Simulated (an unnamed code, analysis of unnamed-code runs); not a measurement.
# Vibrations at B_i in BP (F-43m)

Aim: the vibrational modes that B_i brings to BP (F-43m) at charge 0. Model: a cell of 54 host atoms with 1 B put in, relaxed beforehand.

Program: the unnamed code. Level of theory: plane-wave PAW DFT, PBE; finite-displacement force constants among the atoms nearest to a defect, the others at rest; PAW set soft_1. Results are calculated unless marked as measured.

## 1. The starting structure

The cell holds 55 atoms: 28 B and 27 P. Cell: a = 9.648 Å, b = 9.648 Å, c = 9.648 Å, α = 60.0°, β = 60.0°, γ = 60.0°. It derives from BP (space group F-43m). Nearest the centre at fractional (0.792, 0.125, 0.292): B55 at 0.22 Å, B3 at 1.79 Å, B39 at 1.80 Å, B45 at 1.80 Å, P50 at 1.94 Å, P38 at 1.94 Å, P20 at 1.94 Å, P42 at 2.92 Å.

The cell's shortest repeat is 9.6 Å.

## 2. Vibrational modes, charge 0, moment 1

Forces under small displacements give the force constants. A mode that lives on the defect needs only the atoms around it, at up to six displacements each.

The 15 atoms nearest to the defect's starting centre are displaced in turn, the others stay at rest.

File phon.q0_M1/input.yaml:

```yaml
crystal:
  lattice:
    - [0.0, 6.82214757, 6.82214757]
    - [6.82214757, 0.0, 6.82214757]
    - [6.82214757, 6.82214757, 0.0]
  atoms:
    - { symbol: B, position: [0.00136022214, -0.00064414799, -0.00263922709] }
    - { symbol: P, position: [0.24926662858, 0.25106043723, 0.24984359807] }
    - { symbol: B, position: [-0.0141484684, 0.00417677647, 0.33920882194] }
    - { symbol: P, position: [0.24810916891, 0.24996081569, 0.5853790021] }
    - { symbol: B, position: [0.00046180773, -0.00048638704, 0.66672218685] }
    - { symbol: P, position: [0.25053872269, 0.25109213847, 0.91543880068] }
    - { symbol: B, position: [0.00136143542, 0.3353317405, -0.00263885151] }
    - { symbol: P, position: [0.24926433748, 0.583242424, 0.24984466566] }
    - { symbol: B, position: [0.0010052167, 0.3349813489, 0.33562148391] }
    - { symbol: P, position: [0.25013510832, 0.5841094165, 0.58253722555] }
    - { symbol: B, position: [-0.00107587754, 0.33289369771, 0.66869785441] }
    - { symbol: P, position: [0.2496647025, 0.58364095277, 0.91646369202] }
    - { symbol: B, position: [-0.00014296174, 0.66678369153, -1.487175e-05] }
    - { symbol: P, position: [0.25572346135, 0.91619332829, 0.24530572449] }
    - { symbol: B, position: [0.00100381718, 0.66180394008, 0.33562160413] }
    - { symbol: P, position: [0.25013552789, 0.91662775169, 0.58253692255] }
    - { symbol: B, position: [0.00046226468, 0.66671036697, 0.66672367582] }
    - { symbol: P, position: [0.25053754226, 0.91634028962, 0.91544114237] }
    - { symbol: B, position: [0.33454194465, 0.00070791028, -0.00254628495] }
    - { symbol: P, position: [0.58014926075, 0.25511369923, 0.2430303328] }
    - { symbol: B, position: [0.33328926735, 0.00061734579, 0.33222459635] }
    - { symbol: P, position: [0.58223613838, 0.24835960652, 0.58660795491] }
    - { symbol: B, position: [0.33274446243, -0.00048290313, 0.66671398662] }
    - { symbol: P, position: [0.58236735221, 0.25109151015, 0.91544101243] }
    - { symbol: B, position: [0.33281164678, 0.33383506967, -2.071383e-05] }
    - { symbol: P, position: [0.58219108392, 0.58974412341, 0.24530068051] }
    - { symbol: B, position: [0.32783200503, 0.33498018179, 0.33562080803] }
    - { symbol: P, position: [0.58265412055, 0.58410844273, 0.58253785862] }
    - { symbol: B, position: [0.33274734277, 0.33443380257, 0.66671047829] }
    - { symbol: P, position: [0.58236653635, 0.58450833002, 0.91544443894] }
    - { symbol: B, position: [0.33281057082, 0.66678406947, -1.866646e-05] }
    - { symbol: P, position: [0.58219477563, 0.91618254315, 0.24530204591] }
    - { symbol: B, position: [0.33328527877, 0.66728353761, 0.33222533366] }
    - { symbol: P, position: [0.58223137067, 0.91619956139, 0.58661583904] }
    - { symbol: B, position: [0.33324173854, 0.66721472446, 0.66573811593] }
    - { symbol: P, position: [0.5833758215, 0.91735788508, 0.9153217169] }
    - { symbol: B, position: [0.66672981544, 0.00070780278, -0.00254881889] }
    - { symbol: P, position: [0.9211524634, 0.25511233824, 0.24302756288] }
    - { symbol: B, position: [0.67021973521, 0.00419910653, 0.33919038797] }
    - { symbol: P, position: [0.91598947804, 0.24995957308, 0.58538168717] }
    - { symbol: B, position: [0.66668455351, 0.00065091088, 0.66542004919] }
    - { symbol: P, position: [0.91497554841, 0.24894509152, 0.92054350125] }
    - { symbol: B, position: [0.66538392336, 0.33533233427, -0.00263962137] }
    - { symbol: P, position: [0.91708248376, 0.58324086978, 0.24984671812] }
    - { symbol: B, position: [0.67023210117, 0.31979600362, 0.33917692719] }
    - { symbol: P, position: [0.91598843674, 0.58207891162, 0.58538259043] }
    - { symbol: B, position: [0.66554449168, 0.33443411735, 0.66671369406] }
    - { symbol: P, position: [0.91711516597, 0.5845071266, 0.91544818797] }
    - { symbol: B, position: [0.66672998943, 0.66852367064, -0.00254977338] }
    - { symbol: P, position: [0.92114966434, 0.91412064982, 0.24302497721] }
    - { symbol: B, position: [0.66664113786, 0.6672740434, 0.33222701105] }
    - { symbol: P, position: [0.91439323732, 0.91619262425, 0.58662941025] }
    - { symbol: B, position: [0.66554229633, 0.66671300529, 0.66671858312] }
    - { symbol: P, position: [0.91711490281, 0.91633948821, 0.91544688895] }
    - { symbol: B, position: [0.7820825652, 0.11600149417, 0.31930759737] }
  host:
    repeats: [3, 3, 3]
    atoms:
      - { symbol: B, position: [0.0, 0.0, 0.0] }
      - { symbol: P, position: [0.75, 0.75, 0.75] }
basis:
  ecutwfc: 420
  xc_grid: 2
hamiltonian:
  xc: pbe
  pseudopotentials: { kind: paw, paw: { folder: soft_1 } }
kpoints:
  mp_grid: { grid: [1, 1, 1] }
magnetization:
  spin_polarized: true
  initial_magnetization: 1
  spin_locking: { lock_magnetization: hard }
scf:
  occupations: { method: fermi_dirac, width: 0.01 }
  max_iter: 80
output: {}
checkpoint:
  read: "../q0_M1.relax_smeared.run"
  write: "../phon.q0_M1.run"
  compress: false
  write_wavefunctions: false
  write_every: 100000
phonons:
  supercell: [1, 1, 1]
  displaced_sites: [0, 2, 6, 19, 21, 33, 37, 38, 40, 41, 42, 44, 49, 51, 54]
```

Launch:

```
> dft run input.yaml --threads 4 --pin off --max-ram 7536MiB --backend cpu --events-out ev --progress --plain --runs-dir out
```

Numbers of over 12 decimals in the logs are rounded to 6 here.

Log:

```text
[... repeated set-up lines and file paths are left out, and long positions are rounded to six places ...]
Warning: the atoms were moved onto the symmetric positions of the space group found under crystal.symmetry.tolerance 1.0e-5 (fractional; [...]
Warning: checkpoint.read: the run can stay near the saved state's solution: 33 site(s) moved relative to the saved geometry (max |Δs| = 8.427e-6 fractional); [...]
Engine: dft, aarch64-unknown-linux-gnu
Pseudopotentials: kind: paw
Pseudopotential: B, paw, valence charge 3, recommended cutoff 420 eV (normal), soft_1/B.paw
Pseudopotential: P, paw, valence charge 5, recommended cutoff 420 eV (normal), soft_1/P.paw
Functional definition: PBE
  parameter kappa = 0.804
  parameter beta = 0.066725
  exchange = pbe_x(kappa = kappa, mu = beta*pi^2/3)
  correlation = pbe_c(beta = beta)
Crystal: 55 atoms, lattice volume = 635.029 Å³
Basis set: ecut = 420 eV, 12339 PW (Γ), exchange–correlation on 144×144×144 points (8 copies of the dense FFT grid, shifted against one another)
Bands: 165, of which v1, the nominal top of the filled ones, is band 110 counted from 1 (109 counted from 0)
Symmetry: 2 space group operations
k-points: 1
Non-local potential: B, projectors of the file, l = 0: 2, l = 1: 2, l = 2: 1
Non-local potential: P, projectors of the file, l = 0: 2, l = 1: 2, l = 2: 1
PAW form: soft (Blöchl's): semilocal exchange-correlation on the pseudo side does not see the compensation charge
PAW one-centre angular grid: B, 110 points (default); XC on 64 Gauss nodes
PAW one-centre angular grid: P, 110 points (default); XC on 64 Gauss nodes
Initial density: read from a saved state, or passed on in memory by an earlier SCF of this step, an earlier step, the calling program or the single point that the run made first, carried with its atoms to this geometry
Starting moments: Σ|m| = 1 μB on 55 of 55 sites; this step starts from the density that it was given
Initial wavefunctions: pseudopotential atomic-orbital guess
Functional: x = pbe(κ = 0.804, μ = 0.219515), c = pbe(β = 0.066725)
iter 1 solved again at ethr=4.85e-7 eV; its pass at ethr=3.10e-3 eV (dr2=1.06e-3 eV) is discarded
SCF iter   1: F=—  HF=-24770.590249 eV  |F-HF|=—  |Δ(HF+E_count)|=         —  Δρ=1.19e-6 (↑1.19e-6 ↓1.17e-6)  dr2=2.20e-8  dr2_m=1.52e-9  M=1.000 μB ∫|m|=1.150 μB  β_m=0.30  ethr=4.85e-7  ⟨swp⟩=7.5  Hψ=2802  notcnv=0
eigensolver tolerance schedule: the retry pair's looser diagonalisation over-reported the residual by 48266.61 of it (diagonalisation noise at an unbounded share of the residual, at the tolerance the schedule requests for it); [...]
preconditioner: auto → Resta (q_TF=auto, 2.285 Å⁻¹)  ε∞=5.5  [insulator: Δε(μ)=0.574 eV  Ē_g=10.248 eV  σ=0.010 eV  W_gap=1.00  n_scr=136 (ndim 8)  ℏωp=21.8 eV  f_vac=0.000  D(μ)=0.00/eV (n_scr^D=0)  ε∞_Penn≈5.5]
spin=Collinear: Resta preconditioning applied to the charge; magnetization (m = ρ↑ − ρ↓) channel mixes plain (no charge-response kernel on spin).
SCF iter   2: F=—  HF=-24770.590648 eV  |F-HF|=—  |Δ(HF+E_count)|=   3.99e-4  Δρ=5.14e-7 (↑5.02e-7 ↓5.14e-7)  dr2=3.93e-9  dr2_m=7.09e-10  M=1.000 μB ∫|m|=1.150 μB  β_m=0.28  ethr=1.00e-11  ⟨swp⟩=4.0  Hψ=926  notcnv=0
SCF iter   3: F=—  HF=-24770.590648 eV  |F-HF|=—  |Δ(HF+E_count)|=  4.73e-10  Δρ=4.08e-7 (↑3.95e-7 ↓4.08e-7)  dr2=2.34e-9  dr2_m=4.45e-10  M=1.000 μB ∫|m|=1.150 μB  β_m=0.64  ethr=1.79e-12  ⟨swp⟩=1.0  Hψ=330  notcnv=0
SCF iter   4: F=—  HF=-24770.590648 eV  |F-HF|=—  |Δ(HF+E_count)|=   1.25e-9  Δρ=7.19e-8 (↑7.19e-8 ↓6.88e-8)  dr2=1.31e-10  dr2_m=3.95e-12  M=1.000 μB ∫|m|=1.150 μB  β_m=0.72  ethr=1.07e-12  ⟨swp⟩=2.0  Hψ=549  notcnv=0
SCF iter   5: F=—  HF=-24770.590648 eV  |F-HF|=—  |Δ(HF+E_count)|=  3.27e-11  Δρ=5.86e-8 (↑5.86e-8 ↓5.69e-8)  dr2=7.01e-11  dr2_m=9.17e-13  M=1.000 μB ∫|m|=1.150 μB  β_m=0.86  ethr=1.00e-12  ⟨swp⟩=7.0  Hψ=1219  notcnv=0
[...]
SCF 14 converged in 8 iterations: F = -24770.590617 eV  dr2 = 6.01e-13
[...]
SCF 49 converged in 3 iterations: F = -24770.590594 eV  dr2 = 6.05e-12
[...]
SCF 50 converged in 8 iterations: F = -24770.590591 eV  dr2 = 7.02e-13
[...]
SCF 51 converged in 3 iterations: F = -24770.590595 eV  dr2 = 4.00e-12
[...]
SCF 52 converged in 8 iterations: F = -24770.590567 eV  dr2 = 4.99e-13
[...]
SCF 53 converged in 4 iterations: F = -24770.590577 eV  dr2 = 1.51e-12
SCF converged after 6 iterations
Magnetization: 1.0000 μB (110.0000 up, 109.0000 down)
Absolute magnetization: 1.1551 μB (∫|ρ↑−ρ↓|, with the PAW one-centre terms)
Spin contamination: 0.0031 ħ² per cell (⟨S²⟩ above its minimum at these occupations)
Per-site moments (μB) at R_I (Å): [(0.0031345, 0.798369), (0.000991932, 0.806858), (0.010598, 0.728051), [... 52 left out ...]
Free energy (F): -24770.590648 eV
Harris-Foulkes:  -24770.590648 eV  (|F-HF|=1.46e-11)
Internal energy: -24770.590648 eV  (E = F + TS)
E sigma→0 (E₀):  -24770.590648 eV
Fermi energy:    9.775935 (↑ 10.039356, ↓ 9.664719) eV
--- Per-component energies (eV) ---
  E_band       = 644.324044
  E_kinetic    = 3366.031695
  E_local      = -1758.306976  (includes V_loc(G=0)·N_el)
  E_nonlocal   = 1072.038650
  E_hartree    = 509.862242
  E_xc         = -2923.915435
  E_vxc        = -2776.627922  (∫ρ·V_xc dr)
  E_paw        = -17258.337705  (= ΣΔE_a)
  E_vpaw       = -278.536128  (= ΣTr[D̂ρ^β])
  E_aug_tail   = 0.000171  (compensation charges beyond the density's cutoff)
  E_ewald      = -7777.963290
  E_smearing   = -0.000000  (= −TS)
  E_closure    = 0.000000  (closes the sum)
  Σ components = -24770.590648   (vs F -24770.590648, Δ=0.00e0)
--- Forces (eV/Å), atoms counted from 1 ---
  atom   1  B      0.00013729     0.00061682    -0.00007152
  atom   2  P      0.00057200     0.00091829    -0.00072028
  atom   3  B     -0.00168225    -0.00205674     0.00168225
  [... 16 atoms left out ...]
  atom  20  P     -0.00043230     0.00222686     0.00043230
  [... 17 atoms left out ...]
  atom  38  P     -0.00027215    -0.00074757    -0.00197007
  atom  39  B     -0.00141188    -0.00129458    -0.00060809
  [... 1 atom left out ...]
  atom  41  B      0.00026687    -0.00011138    -0.00026687
  atom  42  P      0.00114212     0.00089499    -0.00114212
  [... 2 atoms left out ...]
  atom  45  B      0.00060809    -0.00129458     0.00141188
  [... 4 atoms left out ...]
  atom  50  P      0.00197007    -0.00074757     0.00027215
  [... 1 atom left out ...]
  atom  52  P     -0.00046118    -0.00105504     0.00046118
  [... 2 atoms left out ...]
  atom  55  B      0.00090829    -0.00103848    -0.00090829
  max |Σ_I F_I| component: 3.69e-7 eV/Å
--- Band table (eV) ---
  k-point 0 ↑: bands = ["-6.4165", "-5.2444", "-4.4260", "-4.4260", [... 157 left out ...] "16.7255", "16.7259", "17.1039", "17.3270"]
  k-point 0 ↓: bands = ["-6.3454", "-5.1632", "-4.3831", "-4.3831", [... 157 left out ...] "16.7687", "16.7690", "17.2337", "17.3357"]
--- Phonons: 52 displaced members + reference (amplitude 0.0025 Å, Σ member SCF iterations 301) ---
  symmetry images taken by strict's conditions (phonons.symmetry_images: auto; settled by no image being taken that strict refuses)
  force constants formed among 15 of 55 sites (B 0, B 2, B 6, P 19, P 21, P 33, P 37, B 38, B 40, P 41, B 42, B 44, P 49, P 51, B 54); the other 40 at rest. The modes move the named sites alone.
  the frequencies, the zero-point energy and the sums are of the block with the acoustic sum rule laid on its rows. Row sums over every site: 1.1e-4 eV/Å² at the most
  transpose residual: 1.2e-4 eV/Å²
  largest component of a force at the reference: 2.2e-3 eV/Å on a named site, 2.4e-3 eV/Å on a site at rest
  frequencies among the named sites at Γ of the cell (cm⁻¹): 250.57 259.35 259.41 290.09 290.10 291.64 311.79 311.80 325.46 338.93 338.94 350.44 350.46 351.17 365.76 365.78 405.54 410.73 410.75 414.65 447.16 462.36 470.73 470.73 610.05 610.21 619.55 663.68 [...]
  unstable modes among the named sites: 0
  frequencies as built, with no sum rule (cm⁻¹): 250.58 259.35 259.41 290.10 290.11 291.64 311.79 311.80 325.46 338.93 338.94 350.44 350.46 351.17 365.76 365.78 405.54 410.73 410.75 414.65 447.16 462.36 470.73 470.73 610.05 610.21 619.55 663.68 688.57 693.47 [...]
  zero-point energy: 1.471750 eV/cell   skipped modes (ω ≤ 0): 0
  not written: the harmonic force-constant file, the file of eigenvectors (these modes' are written with the force constants), the density of states and the dispersion, which are of every site
```

Wall time 4.5 min (4 threads of Arm Neoverse V1, shared host); peak memory 1 GiB; 17 min of CPU time.

The column dr2 measures how far the density is from self-consistency, as an energy; F and HF (Harris–Foulkes) agree once it is small.

Frequencies (cm⁻¹): 251, 259, 259, 290, 290, 292, 312, 312, 325, 339, 339, 350, 350, 351, 366, 366, 406, 411, 411, 415, 447, 462, 471, 471, 610, 610, 620, 664, 689, 693, 706, 706, 720, 723, 723, 734, 734, 738, 770, 770, 785, 785, 785, 816, 816.

The highest modes, neighbours within 0.3 cm⁻¹ together, with the atoms that hold the largest share of the mass-weighted motion:

| mode (cm⁻¹) | modes | mostly on | share |
| --- | --- | --- | --- |
| 816 | 2 | 4 B atoms | 0.76 |
| 785 | 3 | 4 B atoms | 0.77 |
| 770 | 2 | 4 B atoms | 0.77 |
| 738 | 1 | 7 B atoms | 0.84 |
| 734 | 2 | 6 B atoms | 0.87 |
| 723 | 2 | 7 B atoms | 0.93 |

Displacements in the mode at 816 cm⁻¹ (one member of the set), the longest set to 1:

```csv
atom,x,y,z
B3,-0.27,-0.93,0.27
B55,-0.35,0.70,0.35
B39,0.00,0.27,-0.46
B45,0.46,0.27,0.00
B43,0.25,0.10,-0.25
B41,-0.12,0.24,0.12
P20,-0.06,-0.24,0.06
B7,-0.12,-0.13,0.05
```

The same force constants with one atom's mass changed (harmonic; one of equivalent atoms and modes; a selection: the three modes with most weight on each atom were tried, and rows pass where the shift fits the atom's share).

```csv
atom,mass (u),new mass (u),mode (cm⁻¹),with the new mass (cm⁻¹),old over new
B55,10.810,10.013,816,825,0.990
B3,10.810,10.013,816,829,0.985
B3,10.810,10.013,706,714,0.989
B3,10.810,10.013,620,628,0.987
B55,10.810,10.013,351,359,0.978
```

## 3. What came out

```yaml
atoms_displaced: 15
highest_modes: 816 (2 modes), 785 (3 modes), 770 (2 modes), 738 cm⁻¹
highest_mode_lies_on: 4 B atoms, share 0.76
```

What this shows: The highest mode among the displaced atoms lies at 816 cm⁻¹, with a share of 0.76 on 4 B atoms. No mode lies more than 3 % above the host's highest zone-centre mode (804 cm⁻¹, from a linear-response run of the host's unit cell, which may be at another functional or a lower cutoff, so it is good to some per cent); those near or below it would mix with host modes that the held atoms shut out, so they aren't local modes for certain. In the relaxed cell the nearest neighbours of B55 are B3 at 1.76 Å, B39 at 1.77 Å and B45 at 1.77 Å. Limits: harmonic modes at zero temperature, the far atoms held, one cell of 55 atoms sampled at the zone centre, and PBE's own bond lengths, which move frequencies by a few per cent.

[Logs are printed without paths, hosts, clocks, repeated set-up lines and the standing remarks that a program may print on its own settings, such as how far it seeks lower states.]

[Hosts, paths, dates, database ids (printed as entryN), source tags and the programs' standing remarks are cut or masked in the printed files.]

[For some hosts the program warned that the k-mesh of the response run may be too coarse for force constants and the static dielectric constant; such warnings are not shown here.]
